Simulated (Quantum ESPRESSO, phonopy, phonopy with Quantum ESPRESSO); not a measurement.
# BaO (Fm-3m): a volume series of phonon spectra, part 2 of 2

Which modes of BaO drive its thermal expansion?

Quantum ESPRESSO 7.5; DFT LDA, scalar-relativistic, plane waves, GBRV ultrasoft pseudopotentials.

So far. Step 16 (Phonons, V/V0 0.985): No mode is imaginary beyond numerical noise along the path. The highest zone-centre mode (no LO–TO term) moved by +8.4 % for a volume change of -1.5 %. Step 16 (Phonons, V/V0 0.985): The time given is that of the 2 pw.x runs on displaced cells behind this step, not all of which are shown.

The database entry behind the starting cell differs from later determinations by our own check (about 0.7 % short), so it need not match the best structure at ambient conditions.

## (17) Ground state at this cell, V/V0 1.03

This step: DFT LDA, scalar-relativistic, plane waves, GBRV ultrasoft pseudopotentials (Quantum ESPRESSO 7.5).

System of this step: BaO. Symmetry: Fm-3m, No. 225, cubic system. Conventional cell: a = 5.512 Å, b = 5.512 Å, c = 5.512 Å, α = 90.00°, β = 90.00°, γ = 90.00°. Nearest to Ba lie 6 O at 2.76 Å. O has 6 Ba at 2.76 Å nearest. Farther neighbours and most contacts between anions are not listed.

File scf.in:

```
&CONTROL
  calculation = 'scf'
  prefix      = 'x'
  outdir      = './tmp'
  pseudo_dir  = './pseudo'
  tprnfor     = .true.
  tstress     = .true.
/
&SYSTEM
  ibrav       = 0
  nat         = 2
  ntyp        = 2
  ecutwfc     = 45.0
  ecutrho     = 270.0
  occupations = 'fixed'
  nbnd        = 10
/
&ELECTRONS
  conv_thr         = 1.0d-12
  mixing_beta      = 0.7
  electron_maxstep = 100
/
ATOMIC_SPECIES
 Ba    137.3270  Ba.upf
 O      15.9990  O.upf
CELL_PARAMETERS angstrom
     0.000000000    2.756180171    2.756180171
     2.756180171    0.000000000    2.756180171
     2.756180171    2.756180171    0.000000000
ATOMIC_POSITIONS crystal
 Ba     0.000000000   0.000000000   0.000000000
 O      0.500000000   0.500000000   0.500000000
K_POINTS automatic
 8 8 8 0 0 0
```

Launch:

```bash
> OMP_NUM_THREADS=1 mpirun -n 8 pw.x -nk 8 -in scf.in > scf.out
```

Elapsed: 3.3 s, on 8 MPI ranks of Arm Neoverse V1, shared host.

The run ends at a pressure of -2.37 GPa.

## (18) Zone-centre response

File ph.in:

```
phonons
&INPUTPH
  prefix = 'x'
  outdir = './tmp'
  fildyn = 'x.dyn'
  tr2_ph = 1.0d-18
  epsil  = .true.
/
0.000000000 0.000000000 0.000000000
```

scf.in is that of step 17.

Launch:

```bash
> OMP_NUM_THREADS=1 mpirun -n 8 ph.x -nk 8 -in ph.in > ph.out
```

Wall time 40 s (8 MPI ranks); 5.3 min of CPU time.

ε∞:

```
4.28 0.00 0.00
0.00 4.28 0.00
0.00 0.00 4.28
```

The Born charges sum to zero within 0.0015 e; the rest is removed before use. Acoustic frequencies in this log differ from zero by the error of the sum rule, which ph.x does not impose.

## (19) Forces on a displaced cell

System of this step: BaO. It takes space group Imm2 (No. 44, orthorhombic). The conventional cell has a = 7.796 Å, b = 11.025 Å, c = 7.796 Å, α = 90.00°, β = 90.00°, γ = 90.00°. Nearest to Ba lie 6 O at 2.74 to 2.77 Å. Nearest to Ba lie 6 O at 2.76 Å. Nearest to O lie 6 Ba at 2.76 Å. Farther neighbours and most contacts between anions are not listed.

File disp-00001.in:

```
&CONTROL
  calculation = 'scf'
  prefix      = 'x'
  outdir      = './tmp'
  pseudo_dir  = './pseudo'
  tprnfor     = .true.
  disk_io     = 'none'
/
&SYSTEM
  ibrav       = 0
  nat         = 16
  ntyp        = 2
  ecutwfc     = 45.0
  ecutrho     = 270.0
  occupations = 'fixed'
  nbnd        = 66
/
&ELECTRONS
  conv_thr         = 1.0d-11
  mixing_beta      = 0.7
  electron_maxstep = 100
/
ATOMIC_SPECIES
 Ba    137.3270  Ba.upf
 O      15.9990  O.upf
CELL_PARAMETERS angstrom
     0.000000000    5.512360343    5.512360343
     5.512360343    0.000000000    5.512360343
     5.512360343    5.512360343    0.000000000
ATOMIC_POSITIONS crystal
 Ba     0.002565532   0.000000000   0.000000000
 Ba     0.500000000   0.000000000   0.000000000
 Ba     0.000000000   0.500000000   0.000000000
 Ba     0.500000000   0.500000000   0.000000000
 Ba     0.000000000   0.000000000   0.500000000
 Ba     0.500000000   0.000000000   0.500000000
 Ba     0.000000000   0.500000000   0.500000000
 Ba     0.500000000   0.500000000   0.500000000
 O      0.250000000   0.250000000   0.250000000
 O      0.750000000   0.250000000   0.250000000
 O      0.250000000   0.750000000   0.250000000
 O      0.750000000   0.750000000   0.250000000
 O      0.250000000   0.250000000   0.750000000
 O      0.750000000   0.250000000   0.750000000
 O      0.250000000   0.750000000   0.750000000
 O      0.750000000   0.750000000   0.750000000
K_POINTS automatic
 3 3 3 0 0 0
```

Launch:

```bash
> OMP_NUM_THREADS=1 mpirun -n 4 pw.x -nk 4 -in disp-00001.in > disp-00001.out
```

Run time: 99 s. Hardware: 4 MPI ranks; 6.6 min of CPU time.

## (20) Phonons, V/V0 1.03

This step: DFT LDA, scalar-relativistic, plane waves, GBRV ultrasoft pseudopotentials (phonopy with Quantum ESPRESSO 4.10.0 / 7.5).

The job ended after 1.8 min (8 threads; 14 min of CPU time).

No mode is imaginary beyond numerical noise along the path. The highest zone-centre mode (no LO–TO term) moved by -18.6 % for a volume change of +3.0 %.

The time given is that of the 2 pw.x runs on displaced cells behind this step, not all of which are shown.

## (21) Self-consistent run, V/V0 0.97

This step: DFT LDA, scalar-relativistic, plane waves, GBRV ultrasoft pseudopotentials (Quantum ESPRESSO 7.5).

System of this step: BaO. It takes space group Fm-3m (No. 225, cubic). The conventional cell has a = 5.403 Å, b = 5.403 Å, c = 5.403 Å, α = 90.00°, β = 90.00°, γ = 90.00°. Nearest to Ba lie 6 O at 2.70 Å. O has 6 Ba at 2.70 Å nearest. Farther neighbours and most contacts between anions are not listed.

Changes to scf.in since step 18:

```diff
@@ -26,5 +26,5 @@
 CELL_PARAMETERS angstrom
-     0.000000000    2.756180171    2.756180171
-     2.756180171    0.000000000    2.756180171
-     2.756180171    2.756180171    0.000000000
+     0.000000000    2.701587929    2.701587929
+     2.701587929    0.000000000    2.701587929
+     2.701587929    2.701587929    0.000000000
 ATOMIC_POSITIONS crystal
```

Launch:

```bash
> OMP_NUM_THREADS=1 mpirun -n 8 pw.x -nk 8 -in scf.in > scf.out
```

Wall time 3 s (8 MPI ranks); 23 s of CPU time.

The run ends at a pressure of 2.83 GPa.

## (22) Born charges and dielectric tensor

ph.in is that of step 18.

scf.in is that of step 21.

Launch:

```bash
> OMP_NUM_THREADS=1 mpirun -n 8 ph.x -nk 8 -in ph.in > ph.out
```

The job ended after 37 s (8 MPI ranks; 4.9 min of CPU time).

The Born charges sum to zero within 0.0016 e; the rest is removed before use. Acoustic frequencies in this log differ from zero by the error of the sum rule, which ph.x does not impose.

## (23) Forces on a displaced cell

System of this step: BaO. Symmetry: Imm2, No. 44, orthorhombic system. Conventional cell: a = 7.641 Å, b = 10.806 Å, c = 7.641 Å, α = 90.00°, β = 90.00°, γ = 90.00°. Ba has 6 O at 2.69 to 2.72 Å nearest. Nearest to Ba lie 6 O at 2.70 Å. O has 6 Ba at 2.70 Å nearest. Farther neighbours and most contacts between anions are not listed.

Changes to disp-00001.in since step 19:

```diff
@@ -26,7 +26,7 @@
 CELL_PARAMETERS angstrom
-     0.000000000    5.512360343    5.512360343
-     5.512360343    0.000000000    5.512360343
-     5.512360343    5.512360343    0.000000000
+     0.000000000    5.403175858    5.403175858
+     5.403175858    0.000000000    5.403175858
+     5.403175858    5.403175858    0.000000000
 ATOMIC_POSITIONS crystal
- Ba     0.002565532   0.000000000   0.000000000
+ Ba     0.002617375   0.000000000   0.000000000
  Ba     0.500000000   0.000000000   0.000000000
```

Launch:

```bash
> OMP_NUM_THREADS=1 mpirun -n 4 pw.x -nk 4 -in disp-00001.in > disp-00001.out
```

Wall time 98 s (4 MPI ranks); 6.5 min of CPU time.

## (24) Lattice dynamics at this volume, V/V0 0.97

This step: DFT LDA, scalar-relativistic, plane waves, GBRV ultrasoft pseudopotentials (phonopy with Quantum ESPRESSO 4.10.0 / 7.5).

Run time: 99 s. Hardware: 8 threads.

No mode is imaginary beyond numerical noise along the path. The highest zone-centre mode (no LO–TO term) moved by +16.3 % for a volume change of -3.0 %.

The time given is that of the 2 pw.x runs on displaced cells behind this step, not all of which are shown.

## (25) Ground state at this cell, V/V0 1.045

This step: DFT LDA, scalar-relativistic, plane waves, GBRV ultrasoft pseudopotentials (Quantum ESPRESSO 7.5).

System of this step: BaO. Symmetry: Fm-3m, No. 225, cubic system. Conventional cell: a = 5.539 Å, b = 5.539 Å, c = 5.539 Å, α = 90.00°, β = 90.00°, γ = 90.00°. Nearest to Ba lie 6 O at 2.77 Å. Nearest to O lie 6 Ba at 2.77 Å. Farther neighbours and most contacts between anions are not listed.

Changes to scf.in since step 22:

```diff
@@ -26,5 +26,5 @@
 CELL_PARAMETERS angstrom
-     0.000000000    2.701587929    2.701587929
-     2.701587929    0.000000000    2.701587929
-     2.701587929    2.701587929    0.000000000
+     0.000000000    2.769495258    2.769495258
+     2.769495258    0.000000000    2.769495258
+     2.769495258    2.769495258    0.000000000
 ATOMIC_POSITIONS crystal
```

Launch:

```bash
> OMP_NUM_THREADS=1 mpirun -n 8 pw.x -nk 8 -in scf.in > scf.out
```

Elapsed: 3.3 s, on 8 MPI ranks; 25 s of CPU time.

The run ends at a pressure of -3.41 GPa.

## (26) Zone-centre response

ph.in is that of step 22.

scf.in is that of step 25.

Launch:

```bash
> OMP_NUM_THREADS=1 mpirun -n 8 ph.x -nk 8 -in ph.in > ph.out
```

Elapsed: 42 s, on 8 MPI ranks.

The Born charges sum to zero within 0.0015 e; the rest is removed before use. Acoustic frequencies in this log differ from zero by the error of the sum rule, which ph.x does not impose.

## (27) Forces on a displaced cell

System of this step: BaO. The structure is orthorhombic, space group Imm2 (No. 44). Conventional cell: a = 7.833 Å, b = 11.078 Å, c = 7.833 Å, α = 90.00°, β = 90.00°, γ = 90.00°. Nearest to Ba lie 6 O at 2.76 to 2.78 Å. Ba has 6 O at 2.77 Å nearest. Nearest to Ba lie 6 O at 2.77 Å. O has 6 Ba at 2.77 Å nearest. Farther neighbours and most contacts between anions are not listed.

Changes to disp-00001.in since step 23:

```diff
@@ -26,7 +26,7 @@
 CELL_PARAMETERS angstrom
-     0.000000000    5.403175858    5.403175858
-     5.403175858    0.000000000    5.403175858
-     5.403175858    5.403175858    0.000000000
+     0.000000000    5.538990516    5.538990516
+     5.538990516    0.000000000    5.538990516
+     5.538990516    5.538990516    0.000000000
 ATOMIC_POSITIONS crystal
- Ba     0.002617375   0.000000000   0.000000000
+ Ba     0.002553197   0.000000000   0.000000000
  Ba     0.500000000   0.000000000   0.000000000
```

Launch:

```bash
> OMP_NUM_THREADS=1 mpirun -n 4 pw.x -nk 4 -in disp-00001.in > disp-00001.out
```

Wall time 1.8 min (4 MPI ranks); 7.3 min of CPU time.

## (28) Lattice dynamics at this volume, V/V0 1.045

This step: DFT LDA, scalar-relativistic, plane waves, GBRV ultrasoft pseudopotentials (phonopy with Quantum ESPRESSO 4.10.0 / 7.5).

Run time: 1.8 min. Hardware: 8 threads.

Phonopy, LO-TO term from ph.x's tensors. The phonon branches at the labelled points (cm⁻¹):

| point | branch 1 | branch 2 | branch 3 | branch 4 | branch 5 | branch 6 |
| --- | --- | --- | --- | --- | --- | --- |
| Γ | 0 | 0 | 0 | 74 | 74 | 386 |
| halfway | 63 | 63 | 94 | 157 | 157 | 326 |
| X | 81 | 81 | 108 | 108 | 112 | 181 |
| halfway | 79 | 90 | 115 | 118 | 146 | 184 |
| U | 72 | 108 | 116 | 140 | 195 | 215 |
| jump to K | 72 | 108 | 116 | 140 | 196 | 215 |
| halfway | 42 | 73 | 112 | 150 | 191 | 357 |
| Γ | 0 | 0 | 0 | 74 | 74 | 386 |
| halfway | 44 | 44 | 109 | 154 | 154 | 379 |
| L | 57 | 57 | 157 | 207 | 207 | 371 |
| halfway | 66 | 86 | 135 | 176 | 200 | 304 |
| W | 88 | 108 | 108 | 183 | 183 | 185 |
| halfway | 85 | 91 | 116 | 144 | 151 | 186 |
| X | 81 | 81 | 108 | 108 | 112 | 181 |

No mode is imaginary beyond numerical noise along the path. The highest zone-centre mode (no LO–TO term) moved by -29.1 % for a volume change of +4.5 %.

The time given is that of the 2 pw.x runs on displaced cells behind this step, not all of which are shown.

## (29) Ground state at this cell, V/V0 1.06

This step: DFT LDA, scalar-relativistic, plane waves, GBRV ultrasoft pseudopotentials (Quantum ESPRESSO 7.5).

System of this step: BaO. The structure is cubic, space group Fm-3m (No. 225). Conventional cell: a = 5.565 Å, b = 5.565 Å, c = 5.565 Å, α = 90.00°, β = 90.00°, γ = 90.00°. Ba has 6 O at 2.78 Å nearest. O has 6 Ba at 2.78 Å nearest. Farther neighbours and most contacts between anions are not listed.

Changes to scf.in since step 26:

```diff
@@ -26,5 +26,5 @@
 CELL_PARAMETERS angstrom
-     0.000000000    2.769495258    2.769495258
-     2.769495258    0.000000000    2.769495258
-     2.769495258    2.769495258    0.000000000
+     0.000000000    2.782683530    2.782683530
+     2.782683530    0.000000000    2.782683530
+     2.782683530    2.782683530    0.000000000
 ATOMIC_POSITIONS crystal
```

Launch:

```bash
> OMP_NUM_THREADS=1 mpirun -n 8 pw.x -nk 8 -in scf.in > scf.out
```

Elapsed: 3.4 s, on 8 MPI ranks; 27 s of CPU time.

The run ends at a pressure of -4.37 GPa.

## (30) Zone-centre response

ph.in is that of step 26.

scf.in is that of step 29.

Launch:

```bash
> OMP_NUM_THREADS=1 mpirun -n 8 ph.x -nk 8 -in ph.in > ph.out
```

It took 40 s on 8 MPI ranks.

The Born charges sum to zero within 0.0015 e; the rest is removed before use. Acoustic frequencies in this log differ from zero by the error of the sum rule, which ph.x does not impose.

## (31) A displaced supercell

System of this step: BaO. It takes space group Imm2 (No. 44, orthorhombic). The conventional cell has a = 7.871 Å, b = 11.131 Å, c = 7.871 Å, α = 90.00°, β = 90.00°, γ = 90.00°. Ba has 6 O at 2.77 to 2.80 Å nearest. Nearest to Ba lie 6 O at 2.78 Å. Nearest to O lie 6 Ba at 2.78 Å. Farther neighbours and most contacts between anions are not listed.

Changes to disp-00001.in since step 27:

```diff
@@ -26,7 +26,7 @@
 CELL_PARAMETERS angstrom
-     0.000000000    5.538990516    5.538990516
-     5.538990516    0.000000000    5.538990516
-     5.538990516    5.538990516    0.000000000
+     0.000000000    5.565367059    5.565367059
+     5.565367059    0.000000000    5.565367059
+     5.565367059    5.565367059    0.000000000
 ATOMIC_POSITIONS crystal
- Ba     0.002553197   0.000000000   0.000000000
+ Ba     0.002541097   0.000000000   0.000000000
  Ba     0.500000000   0.000000000   0.000000000
```

Launch:

```bash
> OMP_NUM_THREADS=1 mpirun -n 4 pw.x -nk 4 -in disp-00001.in > disp-00001.out
```

Elapsed: 1.8 min, on 4 MPI ranks.

## (32) Lattice dynamics at this volume, V/V0 1.06

This step: DFT LDA, scalar-relativistic, plane waves, GBRV ultrasoft pseudopotentials (phonopy with Quantum ESPRESSO 4.10.0 / 7.5).

The job ended after 1.9 min (8 threads; 15 min of CPU time).

No mode is imaginary beyond numerical noise along the path. The highest zone-centre mode (no LO–TO term) moved by -41.0 % for a volume change of +6.0 %.

The time given is that of the 2 pw.x runs on displaced cells behind this step, not all of which are shown.

## (33) Mode Grüneisen parameters

This step: DFT LDA, scalar-relativistic, plane waves, GBRV ultrasoft pseudopotentials (phonopy 4.10.0).

This step gave:

```
share of modes with a negative Grüneisen parameter : 0.036
```

Mean Grüneisen, by row:

| T (K) | heat-capacity-weighted mean | root mean square |
| --- | --- | --- |
| 50 | 1.572 | 1.917 |
| 100 | 1.665 | 1.952 |
| 200 | 1.675 | 1.936 |
| 300 | 1.672 | 1.926 |
| 500 | 1.668 | 1.92 |
| 800 | 1.667 | 1.917 |

The mean mode Grueneisen parameter by wavenumber:

| wavenumber (cm⁻¹) | mean mode Grueneisen parameter |
| --- | --- |
| 7 | - |
| 20 | 1.41 |
| 47 | 2.74 |
| 61 | 2.11 |
| 88 | 0.769 |
| 102 | 1.03 |
| 115 | 1.53 |
| 142 | 1.93 |
| 156 | 2.31 |
| 169 | 2.52 |
| 196 | 2.04 |
| 210 | 1.92 |
| 237 | 1.17 |
| 250 | 0.829 |
| 264 | 1.04 |
| 291 | 1.02 |
| 304 | 1.08 |
| 318 | 1.11 |
| 345 | 1.13 |
| 358 | 1.1 |
| 386 | 1.14 |
| 399 | 1.13 |

Volume series, by row:

| V/V0 | V (Å³/atom) | pressure (GPa) | E - E0 (meV/atom) | gap (eV) | zero-point energy (meV/atom) | lowest on the path (cm⁻¹) | highest at Gamma without the LO-TO term (cm⁻¹) |
| --- | --- | --- | --- | --- | --- | --- | --- |
| 0.97 | 19.72 | 2.825 | 5.604 | 1.604 | 31.71 | 0 | 122.1 |
| 0.985 | 20.02 | 1.357 | 1.481 | 1.67 | 30.99 | 0 | 113.8 |
| 1 | 20.33 | 0.008 | 0 | 1.733 | 30.25 | 0 | 105 |
| 1.015 | 20.63 | -1.231 | 1.05 | 1.792 | 29.49 | 0 | 95.66 |
| 1.03 | 20.94 | -2.369 | 4.329 | 1.847 | 28.72 | 0 | 85.52 |
| 1.045 | 21.24 | -3.414 | 9.692 | 1.899 | 27.94 | 0 | 74.49 |
| 1.06 | 21.55 | -4.374 | 16.96 | 1.949 | 27.14 | 0 | 62 |

Table of optical frequency at Gamma without the LO-TO term, mode 4 by V/V0:

| V/V0 | optical frequency at Gamma without the LO-TO term, mode 4 (cm⁻¹) |
| --- | --- |
| 0.9700 | 122 |
| 0.9850 | 114 |
| 1.0000 | 105 |
| 1.0150 | 95.7 |
| 1.0300 | 85.5 |
| 1.0450 | 74.5 |
| 1.0600 | 62 |

Grüneisen at points, by row:

| point | branch | frequency (cm⁻¹) | mode Grüneisen parameter |
| --- | --- | --- | --- |
| Γ | 4 | 105 | 5.74 |
| Γ | 6 | 406 | 1.12 |
| X | 1 | 75.1 | -3.66 |
| X | 3 | 132.4 | 4.37 |
| X | 5 | 137.4 | 3.44 |
| X | 6 | 167.6 | -1.82 |
| U | 1 | 73.1 | -0.61 |
| U | 2 | 115.4 | 1.29 |
| U | 3 | 127.9 | 1.18 |
| U | 4 | 161.7 | 3.04 |
| U | 5 | 200.8 | 0.9 |
| U | 6 | 229.7 | 1.5 |
| K | 1 | 73.1 | -0.61 |
| K | 2 | 115.4 | 1.29 |
| K | 3 | 127.9 | 1.18 |
| K | 4 | 161.7 | 3.04 |
| K | 5 | 200.8 | 0.9 |
| K | 6 | 229.7 | 1.5 |
| L | 1 | 64.6 | 2.7 |
| L | 3 | 163.5 | 0.95 |
| L | 4 | 229.6 | 2.27 |
| L | 6 | 391.2 | 1.19 |
| W | 1 | 94.8 | 1.59 |
| W | 2 | 116.5 | 0.55 |
| W | 4 | 193.7 | 1.53 |
| W | 6 | 202.7 | 1.95 |

## (34) Quasi-harmonic fit by phonopy

Numbers from this step:

```yaml
volume_expansion_coefficient_at_300_k: 47.43 1e-6/K
isothermal_bulk_modulus_at_300_k: 74.04 GPa
c_p_at_300_k: 24.14 J/mol-atom/K
grueneisen_parameter_at_300_k: 1.857
```

Energy (each curve on its own zero) against volume; values in meV/atom:

| volume (Å³/atom) | static | F at 0 K | F at 300 K | F at 1300 K |
| --- | --- | --- | --- | --- |
| 19.718 | 5.6 | 7.86 | 11.9 | 31.4 |
| 20.023 | 1.48 | 3.01 | 5.94 | 19.9 |
| 20.328 | 0 | 0.78 | 2.49 | 10.4 |
| 20.633 | 1.05 | 1.08 | 1.4 | 2.6 |
| 20.937 | 4.33 | 3.58 | 2.36 | -3.71 |
| 21.242 | 9.69 | 8.17 | 5.24 | -8.67 |
| 21.547 | 17.0 | 14.6 | 9.79 | -12.7 |

Phonopy-qha, vinet fit of F(V) at each temperature; no electronic free energy. Qha vinet, by row:

| T (K) | fitted volume (Å³/atom) | alpha_V (1e-6/K) | B_T (GPa) | C_P (J/mol-atom/K) | Grueneisen |
| --- | --- | --- | --- | --- | --- |
| 100 | 20.47 | 28.51 | 81.79 | 16.49 | 1.749 |
| 150 | 20.51 | 36.34 | 80.02 | 20.34 | 1.785 |
| 200 | 20.55 | 41.02 | 78.12 | 22.29 | 1.807 |
| 250 | 20.59 | 44.46 | 76.11 | 23.41 | 1.831 |
| 300 | 20.64 | 47.43 | 74.04 | 24.14 | 1.857 |
| 350 | 20.69 | 50.28 | 71.88 | 24.68 | 1.886 |
| 400 | 20.74 | 53.18 | 69.65 | 25.11 | 1.918 |
| 450 | 20.8 | 56.25 | 67.35 | 25.5 | 1.953 |
| 500 | 20.86 | 59.58 | 64.96 | 25.87 | 1.991 |
| 550 | 20.92 | 63.26 | 62.5 | 26.25 | 2.033 |
| 600 | 20.99 | 67.39 | 59.94 | 26.65 | 2.077 |
| 650 | 21.06 | 72.07 | 57.29 | 27.09 | 2.126 |
| 700 | 21.14 | 77.45 | 54.53 | 27.6 | 2.179 |
| 750 | 21.23 | 83.7 | 51.67 | 28.19 | 2.237 |
| 800 | 21.32 | 91.06 | 48.7 | 28.9 | 2.301 |

Table of volume expansion coefficient, phonopy-qha, Vinet by temperature:

temperature (K), volume expansion coefficient, phonopy-qha, Vinet (1e-6/K) and a bar from the least value:
```
       75       22.1 
      100       28.5 ###
      125       33.0 #####
      150       36.3 ######
      175       38.9 #######
      200       41.0 ########
      225       42.8 #########
      250       44.5 ##########
      275       46.0 ##########
      300       47.4 ###########
      325       48.9 ############
      350       50.3 ############
      375       51.7 #############
      400       53.2 ##############
      425       54.7 ##############
      450       56.2 ###############
      475       57.9 ################
      500       59.6 ################
      525       61.4 #################
      550       63.3 ##################
      575       65.3 ###################
      600       67.4 ####################
      625       69.7 #####################
      650       72.1 ######################
      675       74.7 #######################
      700       77.5 ########################
      725       80.5 #########################
      750       83.7 ###########################
      775       87.2 ############################
      800       91.1 ##############################
```

The fit gives a volume expansion of 47.4 × 10⁻⁶/K at 300 K.

## (35) What came out

* volume expansion coefficient at 300 K: 47.43 1e-6/K
* isothermal bulk modulus at 300 K: 74.04 GPa
* C_P at 300 K: 24.14 J/mol-atom/K
* Grüneisen parameter at 300 K: 1.857
* mean mode Grüneisen parameter at 300 K: 1.67

**Reading.** Near room temperature BaO expands by 47.4 × 10⁻⁶/K in volume by LDA, with C_P = 24.1 J/(mol K) per mole of atoms and B_T = 74.0 GPa. The q-mesh is coarse, and the expansion can converge slowly with it. Between 300 and 800 K the bulk modulus falls by 34 % and the Grüneisen parameter grows; in this range the quasi-harmonic approximation, which lacks anharmonicity at fixed volume, tends to overshoot. The table stops at 800 K because beyond it the fitted volume comes within 1 % of the largest computed cell, where the fit loses its support. C_P at room temperature is 97 % of the classical 3R an atom. The heat-capacity-weighted Grüneisen parameter goes from 1.57 at 50 K to 1.67 at 800 K; 4 % of the modes stiffen on expansion. Weighting γ by the density of states and each mode's heat capacity at 300 K, modes below 140 cm⁻¹ give about 42 % of the sum of γC that drives the expansion, those up to 270 cm⁻¹ 51 % and the rest 7 %. Among the labelled points γ is largest for branch 4 at Γ (105 cm⁻¹, 5.7) and most negative for branch 1 at X (75.1 cm⁻¹, -3.7). The supercell is small: only its own wavevectors are exact, and branches between them are interpolated and can be misplaced.

[Logs are printed without paths, hosts, clocks, repeated set-up lines and the standing remarks that a program may print on its own settings, such as how far it seeks lower states.]

[Hosts, paths, dates, database ids (printed as entryN), source tags and the programs' standing remarks are cut or masked in the printed files.]

[A step with changed settings may run another functional than the one named; its input shows which.]

[Pressures of single members of a volume series are the stress at the run's cutoff; with an incomplete basis they can lie off −dE/dV of the same runs, and they are not shown converged.]
